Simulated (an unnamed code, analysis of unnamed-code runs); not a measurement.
# Does V_As go to the (101) surface of Li3As?, part 2 of 2

Question: does neutral V_As prefer the (101) surface of Li3As or the inside, and by how much? The same defect is put at one site in each of several layers from the top towards the middle of one slab. Model: a cell of 48 host atoms with 1 As taken out.

unnamed code; plane-wave PAW DFT, PBE; a slab with vacuum, neutral defects.

So far. Step 2 (The clean slab): On a dense mesh the slab's energy differs by 2 meV an atom, so the sampling is kept; the layers are compared at one sampling, where most of this error should cancel, which was not tested. Step 3 (Does the supercell reconstruct?): Atoms end at most 0.02 Å from the small cell's positions, so the small cell's structure is at least a local minimum.

## (4) The defect, layer by layer

Level of this step: plane-wave PAW DFT, PBE, periodic cell with vacuum; relaxation of a neutral defect in a slab (unnamed code).

Each layer's defect is relaxed from random displacements. Layer 2 is shown in full.

Contents of layer2_M1.relax/input.yaml:

```yaml
crystal:
  lattice:
    - [8.682942, 0.0, 0.0]
    - [2.170736, 8.609921, 0.0]
    - [0.0, 0.0, 23.0]
  atoms:
    - { symbol: Li, position: [0.16097113, 0.35404724, 0.4081888] }
    - { symbol: Li, position: [0.09868233, 0.60307949, 0.32239064] }
    - { symbol: Li, position: [0.24304661, 1.02857756, 0.33436612] }
    - { symbol: Li, position: [0.42243026, 0.30800666, 0.24276114] }
    - { symbol: Li, position: [0.42037601, 0.31661672, 0.35173697] }
    - { symbol: Li, position: [0.32552399, 0.69662572, 0.39442516] }
    - { symbol: Li, position: [0.35369513, 0.58273629, 0.55023567] }
    - { symbol: Li, position: [0.26355405, 0.94380176, 0.4493542] }
    - { symbol: Li, position: [0.46145307, 0.15241368, 0.4727338] }
    - { symbol: Li, position: [0.09169395, 0.63121993, 0.46473802] }
    - { symbol: Li, position: [0.15596831, 0.373805, 0.52727491] }
    - { symbol: Li, position: [0.02584895, 0.89418544, 0.53474509] }
    - { symbol: Li, position: [0.01869199, 0.92187054, 0.67754734] }
    - { symbol: Li, position: [0.45654773, 0.17100082, 0.59175165] }
    - { symbol: Li, position: [0.19726361, 0.20796869, 0.6480969] }
    - { symbol: Li, position: [0.29200306, 0.82938456, 0.60539322] }
    - { symbol: Li, position: [0.37472977, 0.49662358, 0.66520503] }
    - { symbol: Li, position: [0.19477716, 0.21774703, 0.75706342] }
    - { symbol: As, position: [0.17034962, 0.31668454, 0.29541223] }
    - { symbol: As, position: [0.03190588, 0.87024186, 0.39181934] }
    - { symbol: As, position: [0.38767573, 0.44704155, 0.45567754] }
    - { symbol: As, position: [0.22962434, 0.07887161, 0.54404461] }
    - { symbol: As, position: [0.08543147, 0.6556842, 0.60801505] }
    - { symbol: As, position: [0.44715869, 0.20835535, 0.70447223] }
    - { symbol: Li, position: [0.66063365, 0.35534457, 0.407996] }
    - { symbol: Li, position: [0.5989133, 0.60393984, 0.32196393] }
    - { symbol: Li, position: [0.74187786, 1.02904557, 0.33437783] }
    - { symbol: Li, position: [0.92251674, 0.30827009, 0.24278109] }
    - { symbol: Li, position: [0.92062294, 0.31540576, 0.35179524] }
    - { symbol: Li, position: [0.82531838, 0.69666039, 0.39451162] }
    - { symbol: Li, position: [0.85376253, 0.58251364, 0.55024155] }
    - { symbol: Li, position: [0.76340589, 0.94390027, 0.44937319] }
    - { symbol: Li, position: [0.96123658, 0.15217412, 0.47265887] }
    - { symbol: Li, position: [0.59165452, 0.63155364, 0.46490023] }
    - { symbol: Li, position: [0.65589687, 0.3736794, 0.52715385] }
    - { symbol: Li, position: [0.52566487, 0.8945029, 0.53495596] }
    - { symbol: Li, position: [0.519122, 0.92179715, 0.67772861] }
    - { symbol: Li, position: [0.956542, 0.17100526, 0.59166006] }
    - { symbol: Li, position: [0.69702199, 0.20906524, 0.6480506] }
    - { symbol: Li, position: [0.79201496, 0.82930813, 0.60529201] }
    - { symbol: Li, position: [0.87550393, 0.49660491, 0.66519568] }
    - { symbol: Li, position: [0.69502638, 0.21707193, 0.75703399] }
    - { symbol: As, position: [0.67017219, 0.31729648, 0.29531063] }
    - { symbol: As, position: [0.53200206, 0.87018288, 0.39170208] }
    - { symbol: As, position: [0.88777087, 0.44686864, 0.45566548] }
    - { symbol: As, position: [0.72958117, 0.07887724, 0.54409935] }
    - { symbol: As, position: [0.94720505, 0.2083181, 0.70442948] }
basis:
  ecutwfc: 420
  xc_grid: 2
hamiltonian:
  xc: pbe
kpoints:
  mp_grid: { grid: [2, 4, 1] }
magnetization:
  spin_polarized: true
  initial_magnetization: 1
  spin_locking: { lock_magnetization: hard }
scf:
  occupations: { method: fermi_dirac, width: 0.01 }
  max_iter: 80
output:
  forces: true
relax:
  f_tol: 0.03
  max_steps: 90
  random_displacement: { amplitude: 0.05, seed: 7652 }
```

Started as:

```sh
$ dft run input.yaml --threads 4 --pin off --max-ram 18841MiB --backend cpu --events-out ev --progress --plain --runs-dir out
```

Numbers of over 12 decimals in the logs are rounded to 6 here.

What it wrote:

```text
[...]
Crystal: 47 atoms, lattice volume = 1719.467 Å³
Basis set: ecut = 420 eV, 33591 PW (Γ), exchange–correlation on 120×120×320 points (8 copies of the dense FFT grid, shifted against one another)
Bands: 184, of which v1, the nominal top of the filled ones, is band 137 counted from 1 (136 counted from 0)
Symmetry: 1 space group operations
k-points: 6 of 8 (time reversal used)
[...]
Starting moments: Σ|m| = 1 μB on 47 of 47 sites
[...]
SCF iter   1: F=—  HF=-60823.183946 eV  |F-HF|=—  |Δ(HF+E_count)|=         —  Δρ=1.09e-2 (↑1.09e-2 ↓1.07e-2)  dr2=4.48e1  dr2_m=3.78e-2  M=1.000 μB ∫|m|=1.001 μB  β_m=0.30  ethr=3.10e-3  ⟨swp⟩=8.8  Hψ=10441  notcnv=0  defer=353
[...]
spin=Collinear: Resta preconditioning applied to the charge; magnetization (m = ρ↑ − ρ↓) channel mixes plain (no charge-response kernel on spin).
SCF iter   2: F=—  HF=-60813.759392 eV  |F-HF|=—  |Δ(HF+E_count)|=    9.42e0  Δρ=7.06e-3 (↑7.06e-3 ↓6.97e-3)  dr2=1.59e1  dr2_m=1.94e-2  M=1.000 μB ∫|m|=1.005 μB  β_m=0.51  ethr=3.10e-3  ⟨swp⟩=2.8  Hψ=3046  notcnv=0  defer=478
[...]
SCF iter  14: F=-60809.130735 eV  HF=-60809.130738 eV  |F-HF|=2.80e-6  |Δ(HF+E_count)|=   2.67e-6  Δρ=3.23e-6 (↑3.23e-6 ↓1.73e-6)  dr2=3.82e-6  dr2_m=5.16e-8  M=1.000 μB ∫|m|=1.118 μB  ethr=6.34e-10  ⟨swp⟩=3.2  Hψ=4244  notcnv=0
SCF 1 converged in 14 iterations: F = -60809.130735 eV  dr2 = 3.82e-6
[...]
relax step   1: F+E_penalty+E_count = -60809.13073489 eV  Δ(F+E_penalty+E_count) = +0.000e0 eV  max|allowed force component| = 4.265e-1 eV/Å  Δτ_max = 0.0000 Å  (14 SCF iters, dr2 threshold 2.25e-5 eV, accepted)
[...]
relax step   2: F+E_penalty+E_count = -60809.54148451 eV  Δ(F+E_penalty+E_count) = -4.107e-1 eV  max|allowed force component| = 1.729e-1 eV/Å  Δτ_max = 0.1945 Å  (11 SCF iters, dr2 threshold 1.14e-5 eV, accepted)
[...]
relax step   4: F+E_penalty+E_count = -60809.75136379 eV  Δ(F+E_penalty+E_count) = -7.823e-2 eV  max|allowed force component| = 5.861e-2 eV/Å  Δτ_max = 0.1966 Å  (12 SCF iters, dr2 threshold 2.01e-6 eV, accepted)
[...]
relax step   6: F+E_penalty+E_count = -60809.78106328 eV  Δ(F+E_penalty+E_count) = -7.400e-3 eV  max|allowed force component| = 5.731e-2 eV/Å  Δτ_max = 0.1351 Å  (10 SCF iters, dr2 threshold 1.33e-6 eV, accepted)
[...]
relax step   8: F+E_penalty+E_count = -60809.78573360 eV  Δ(F+E_penalty+E_count) = -9.534e-8 eV  max|allowed force component| = 2.195e-2 eV/Å  Δτ_max = 0.0000 Å  (5 SCF iters, accepted)
SCF converged after 5 iterations
Magnetization: 1.0000 μB (137.0000 up, 136.0000 down)
Absolute magnetization: 1.2210 μB (∫|ρ↑−ρ↓|, with the PAW one-centre terms)
[...]
Per-site moments (μB) at R_I (Å): [(0.0026265, 1.052227), (0.000578864, 1.047475), (0.00102999, 1.095624), [... 44 left out ...]
Free energy (F): -60809.785734 eV
[...]
Internal energy: -60809.785734 eV  (E = F + TS)
E sigma→0 (E₀):  -60809.785734 eV
Fermi energy:    0.908512 (↑ 0.929188, ↓ 0.834389) eV
[...]
--- Forces (eV/Å), atoms counted from 1 ---
  atom   1  Li    -0.00095312     0.00686327    -0.00020443
  atom   2  Li     0.01574725     0.00227446    -0.00022569
  [... 4 atoms left out ...]
  atom   7  Li    -0.00912421    -0.00590981     0.00386895
  [... 8 atoms left out ...]
  atom  16  Li    -0.00382715    -0.00152178    -0.00890681
  atom  17  Li     0.00885920    -0.01991383     0.00635575
  [... 13 atoms left out ...]
  atom  31  Li     0.00714863     0.00289992     0.00270548
  [... 2 atoms left out ...]
  atom  34  Li     0.00223735     0.00118866    -0.00805843
  atom  35  Li    -0.00016634    -0.00573103    -0.00004440
  atom  36  Li     0.00223297     0.01070588     0.00682738
  atom  37  Li    -0.00249421     0.00370787     0.01840189
  [... 2 atoms left out ...]
  atom  40  Li    -0.00428817     0.00706479    -0.02195344
  atom  41  Li    -0.00200519    -0.00041783     0.00074662
  [... 6 atoms left out ...]
  max |Σ_I F_I| component: 8.37e-6 eV/Å
--- Relaxed structure (8 steps of the walk, 8 accepted, 0 SCFs on fresh bases) ---
  F+E_penalty+E_count = -60809.78573360 eV   max|allowed force component| = 2.195e-2 eV/Å
  atoms:
    - { symbol: Li, position: [0.162866, 0.350691, 0.406289] }
    - { symbol: Li, position: [0.097718, 0.601978, 0.319023] }
    [... 4 atoms left out ...]
    - { symbol: Li, position: [0.355962, 0.595469, 0.547216] }
    [... 8 atoms left out ...]
    - { symbol: Li, position: [0.279897, 0.845814, 0.615440] }
    - { symbol: Li, position: [0.309843, 0.496781, 0.669146] }
    [... 13 atoms left out ...]
    - { symbol: Li, position: [0.850662, 0.586953, 0.546713] }
    [... 2 atoms left out ...]
    - { symbol: Li, position: [0.593494, 0.629519, 0.458726] }
    - { symbol: Li, position: [0.658844, 0.357126, 0.518051] }
    - { symbol: Li, position: [0.524218, 0.889157, 0.535707] }
    - { symbol: Li, position: [0.556358, 0.955969, 0.704852] }
    [... 2 atoms left out ...]
    - { symbol: Li, position: [0.781542, 0.831425, 0.612119] }
    - { symbol: Li, position: [0.933640, 0.491829, 0.671368] }
    [... 6 atoms left out ...]
```

It took 13 min on 4 threads of Arm Neoverse V2, shared host; peak memory 6.4 GiB.

The steps of the relaxation:

```csv
step,energy less that of the first step (eV),largest force component (eV/Å)
1,0.0000,0.4265
2,-0.4108,0.1729
3,-0.5424,0.1107
4,-0.6206,0.0586
5,-0.6429,0.0689
6,-0.6503,0.0573
7,-0.6550,0.0219
8,-0.6550,0.0220
```

The atoms that moved most (Å, from the sites as typed, ahead of the random displacement):

```csv
atom,dx,dy,dz,length
Li37,0.398,0.294,0.625,0.798
Li17,-0.562,0.001,0.092,0.570
Li41,0.495,-0.041,0.143,0.517
Li42,0.041,0.424,-0.029,0.427
Li13,-0.328,0.009,0.216,0.393
Li16,-0.068,0.142,0.233,0.281
As24,-0.014,0.241,0.074,0.252
Li35,-0.009,-0.142,-0.208,0.252
```

Neighbours of the ideal centre at the end:

```
atom  distance (Å)
Li40         2.577
 Li7         2.595
Li36         2.609
Li31         2.641
Li16         2.780
Li35         3.300
Li41         3.351
Li17         3.368
```

All relaxations:

```
layer  depth (Å)  moment (μB)    outcome  structures computed  largest displacement from the input (Å)    time
    1       1.21            1    timeout                   15                                        -  25 min
    2       3.43            1  converged                    8                                     0.80  13 min
    3       4.90            1  converged                   12                                     1.42  17 min
```

The relaxation ends 14 meV an atom lower than the displaced start, with a largest force component of 0.022 eV/Å.

## (5) Energies and states

Single points on the relaxed structures give the energies, all at one sampling, and show where the defect's states lie.

Contents of layer3_M1.point.pbe/input.yaml:

```yaml
crystal:
  lattice:
    - [8.682942, 0.0, 0.0]
    - [2.170736, 8.609921, 0.0]
    - [0.0, 0.0, 23.0]
  atoms:
    - { symbol: Li, position: [0.1613654, 0.36393236, 0.40813971] }
    - { symbol: Li, position: [0.09339216, 0.61013941, 0.32394502] }
[... 9 atom lines left out ...]
    - { symbol: Li, position: [0.05043436, 0.88534875, 0.52892818] }
[... 1 atom line left out ...]
    - { symbol: Li, position: [0.47737504, 0.16184569, 0.58952235] }
[... 17 atom lines left out ...]
    - { symbol: Li, position: [0.76150335, 0.960195, 0.46244691] }
[... 2 atom lines left out ...]
    - { symbol: Li, position: [0.66580599, 0.32682568, 0.51755279] }
[... 2 atom lines left out ...]
    - { symbol: Li, position: [0.93536182, 0.17629488, 0.58359729] }
[... 1 atom line left out ...]
    - { symbol: Li, position: [0.78726124, 0.84980687, 0.59861994] }
[... 6 atom lines left out ...]
    - { symbol: As, position: [0.93392367, 0.22987769, 0.69401464] }
basis:
  ecutwfc: 420
  xc_grid: 2
hamiltonian:
  xc: pbe
kpoints:
  mp_grid: { grid: [2, 4, 1] }
magnetization:
  spin_polarized: true
  initial_magnetization: 1
  spin_locking: { lock_magnetization: hard }
scf:
  occupations: { method: fermi_dirac, width: 0.01 }
  max_iter: 80
output:
  forces: true
  eigenvalues: true
  eigenstates: { localisation: true }
  populations: true
checkpoint:
  write: "../layer3_M1.point.pbe.run"
  compress: false
  write_wavefunctions: false
  write_every: 100000
```

What it wrote:

```text
[...]
Crystal: 47 atoms, lattice volume = 1719.467 Å³
Basis set: ecut = 420 eV, 33591 PW (Γ), exchange–correlation on 120×120×320 points (8 copies of the dense FFT grid, shifted against one another)
Bands: 184, of which v1, the nominal top of the filled ones, is band 137 counted from 1 (136 counted from 0)
Symmetry: 1 space group operations
[...]
k-points: 6 of 8 (time reversal used)
[...]
Starting moments: Σ|m| = 1 μB on 47 of 47 sites
[...]
SCF iter   1: F=—  HF=-60823.311835 eV  |F-HF|=—  |Δ(HF+E_count)|=         —  Δρ=1.07e-2 (↑1.07e-2 ↓1.05e-2)  dr2=4.16e1  dr2_m=3.92e-2  M=1.000 μB ∫|m|=1.002 μB  β_m=0.30  ethr=3.10e-3  ⟨swp⟩=8.8  Hψ=10408  notcnv=0  defer=353
[...]
SCF iter  17: F=-60809.876684 eV  HF=-60809.876684 eV  |F-HF|=3.35e-10  |Δ(HF+E_count)|=   1.43e-8  Δρ=9.34e-8 (↑9.34e-8 ↓8.82e-8)  dr2=1.22e-9  dr2_m=1.02e-10  M=1.000 μB ∫|m|=1.204 μB  ethr=1.00e-12  ⟨swp⟩=4.0  Hψ=5459  notcnv=0
SCF 1 converged in 17 iterations: F = -60809.876684 eV  dr2 = 1.22e-9
[...]
SCF converged after 17 iterations
Stability checked in part: among states of this total moment the steps that led to this state did not find it unstable. No probe was made; neither looks for a lower state of another moment (fixed_total_moment; see scf.lower_state_search)
Magnetization: 1.0000 μB (137.0000 up, 136.0000 down)
Absolute magnetization: 1.2049 μB (∫|ρ↑−ρ↓|, with the PAW one-centre terms)
[...]
Per-site moments (μB) at R_I (Å): [(0.0068637, 1.049090), (0.00731778, 1.062583), (0.00450553, 1.099673), [... 44 left out ...]
Free energy (F): -60809.876684 eV
[...]
Internal energy: -60809.876592 eV  (E = F + TS)
E sigma→0 (E₀):  -60809.876638 eV
Entropy (-TS):   -0.000092 eV (-0.002 meV/atom)
Fermi energy:    1.075952 (↑ 1.121280, ↓ 0.765950) eV
[...]
--- Forces (eV/Å), atoms counted from 1 ---
  atom   1  Li     0.00098145    -0.00134077    -0.00046163
  atom   2  Li    -0.00137738     0.00071894    -0.00119712
  [... 6 atoms left out ...]
  atom   9  Li    -0.00169181    -0.00038408    -0.00358388
  [... 2 atoms left out ...]
  atom  12  Li     0.00119034    -0.00007095    -0.00316596
  [... 1 atom left out ...]
  atom  14  Li    -0.00270322     0.00118270     0.00136210
  [... 17 atoms left out ...]
  atom  32  Li     0.00043724    -0.00209253    -0.00224979
  atom  33  Li     0.00181205    -0.00126289    -0.00352416
  [... 1 atom left out ...]
  atom  35  Li    -0.00012525     0.00167220     0.00041193
  atom  36  Li    -0.00105034     0.00133602    -0.00149397
  [... 1 atom left out ...]
  atom  38  Li     0.00177851     0.00046435     0.00094134
  atom  39  Li    -0.00085202     0.00060148     0.00110775
  atom  40  Li    -0.00027714    -0.00104233    -0.00061027
  [... 7 atoms left out ...]
  max |Σ_I F_I| component: 1.93e-5 eV/Å
--- Band table (eV; the first three rows and the last of 12) ---
[...]
[... further k-points left out ...]
--- Löwdin populations: 47 sites ---
  site symbol       q [e]    m [muB]
     0     Li      2.4397     0.0087
     1     Li      2.4100     0.0126
  [... 6 atoms left out ...]
     8     Li      2.4642     0.0337
  [... 2 atoms left out ...]
    11     Li      2.4684     0.0111
  [... 1 atom left out ...]
    13     Li      2.5527     0.0399
  [... 17 atoms left out ...]
    31     Li      2.6545     0.0223
    32     Li      2.4556     0.0298
  [... 1 atom left out ...]
    34     Li      2.5664     0.0507
    35     Li      2.4718     0.0087
  [... 1 atom left out ...]
    37     Li      2.5315     0.0149
    38     Li      2.4160     0.0115
    39     Li      2.5278     0.0050
  [... 7 atoms left out ...]
  spilling = 0.012373 (of n_electrons = 273.000000)
```

It took 3.9 min on 4 threads; peak memory 6.6 GiB; 15 min of CPU time.

States next to the filling edge at the first k-point, on the run's own zero (eigenstates.tsv). The participation number counts the atoms that a state is spread over, of 47; bands count from 0.

```csv
spin,band,energy (eV),occupation,participation,largest share on,share
down,130,-0.644,1.00,15.6,As43,0.16
down,131,-0.600,1.00,12.0,As44,0.19
down,132,-0.528,1.00,13.3,As46,0.18
down,133,-0.347,1.00,7.1,As47,0.26
down,134,-0.246,1.00,16.7,As43,0.14
down,135,-0.006,1.00,20.7,Li32,0.12
down,136,1.207,0.00,30.2,Li42,0.07
down,137,1.286,0.00,30.3,Li37,0.07
down,138,1.381,0.00,30.7,Li26,0.07
down,139,1.411,0.00,27.0,Li26,0.07
down,140,1.765,0.00,31.0,Li35,0.06
up,131,-0.608,1.00,12.3,As44,0.19
up,132,-0.534,1.00,13.4,As46,0.18
up,133,-0.353,1.00,6.9,As47,0.27
up,134,-0.252,1.00,16.0,As43,0.15
up,135,-0.082,1.00,22.5,Li32,0.11
up,136,1.018,1.00,26.4,Li13,0.08
up,137,1.175,0.01,30.6,Li37,0.07
up,138,1.229,0.00,27.5,Li26,0.09
up,139,1.274,0.00,30.0,Li26,0.08
up,140,1.615,0.00,30.2,Li35,0.07
up,141,1.874,0.00,29.5,Li28,0.07
```

Under PBE, periodic cell with vacuum at the first k-point of a 2×4×1 Γ-centred mesh, the highest filled state is spin up, spread over 26 of 47 atoms, and the lowest empty one, 0.16 eV above it, is spin up, spread over 31 of 47 atoms.

Löwdin populations of the atoms near the centre, and their excess over far atoms of the same element, which can also hold differences between inequivalent host sites (the log counts sites from 0):

```
atom  distance from the centre (Å)  electrons  excess
Li32                          2.14      2.655   0.251
Li35                          2.22      2.566   0.163
Li40                          2.34      2.528   0.125
Li38                          2.35      2.532   0.128
Li14                          2.38      2.553   0.150
Li12                          2.91      2.468   0.065
Li36                          2.94      2.472   0.069
 Li9                          3.09      2.464   0.061
```

The atoms' spheres hold 0.23 of the 1 μB, none over 0.02 μB.

Against the clean slab and As (grey arsenic (A7)):

```
layer  depth (Å)  total moment (μB)  formation energy (eV)  against the deepest layer (eV)
    2       3.43                  1                   3.33                            0.09
    3       4.90                  1                   3.24                            0.00
```

## (6) Summary of results

| Property | Result |
| --- | --- |
| highest less deepest of the layers obtained (PBE) | 0.09 eV |
| layer of the lowest energy (PBE), structures unlike, of those obtained | 3 |

**Reading.** Under PBE V_As is 0.09 eV higher in layer 2 than in layer 3, 4.9 Å down. No energy was obtained for layer 1, so the series is incomplete and doesn't tell where the defect goes. The clean slab's gap at this sampling is 1.13 eV. Not obtained: relaxation, layer 1 at 1 μB (time limit). Limits: neutral states alone; one site a layer, which need not be the same crystallographic site in every layer, at most four layers; one defect on one side of the slab, 8.7 Å from its images and with no dipole correction; the deepest layer of so thin a slab is not yet bulk, and the thickness was not varied; the in-plane lattice is the database's, not relaxed here; no adsorbates, no temperature.

[Logs are printed without paths, hosts, clocks, repeated set-up lines and the standing remarks that a program may print on its own settings, such as how far it seeks lower states.]

[Hosts, paths, dates, database ids (printed as entryN), source tags and the programs' standing remarks are cut or masked in the printed files.]

[Maps of the electrostatic potential energy from the unnamed code leave out the sawtooth potential of an applied field or a dipole correction, so their vacuum need not be flat.]
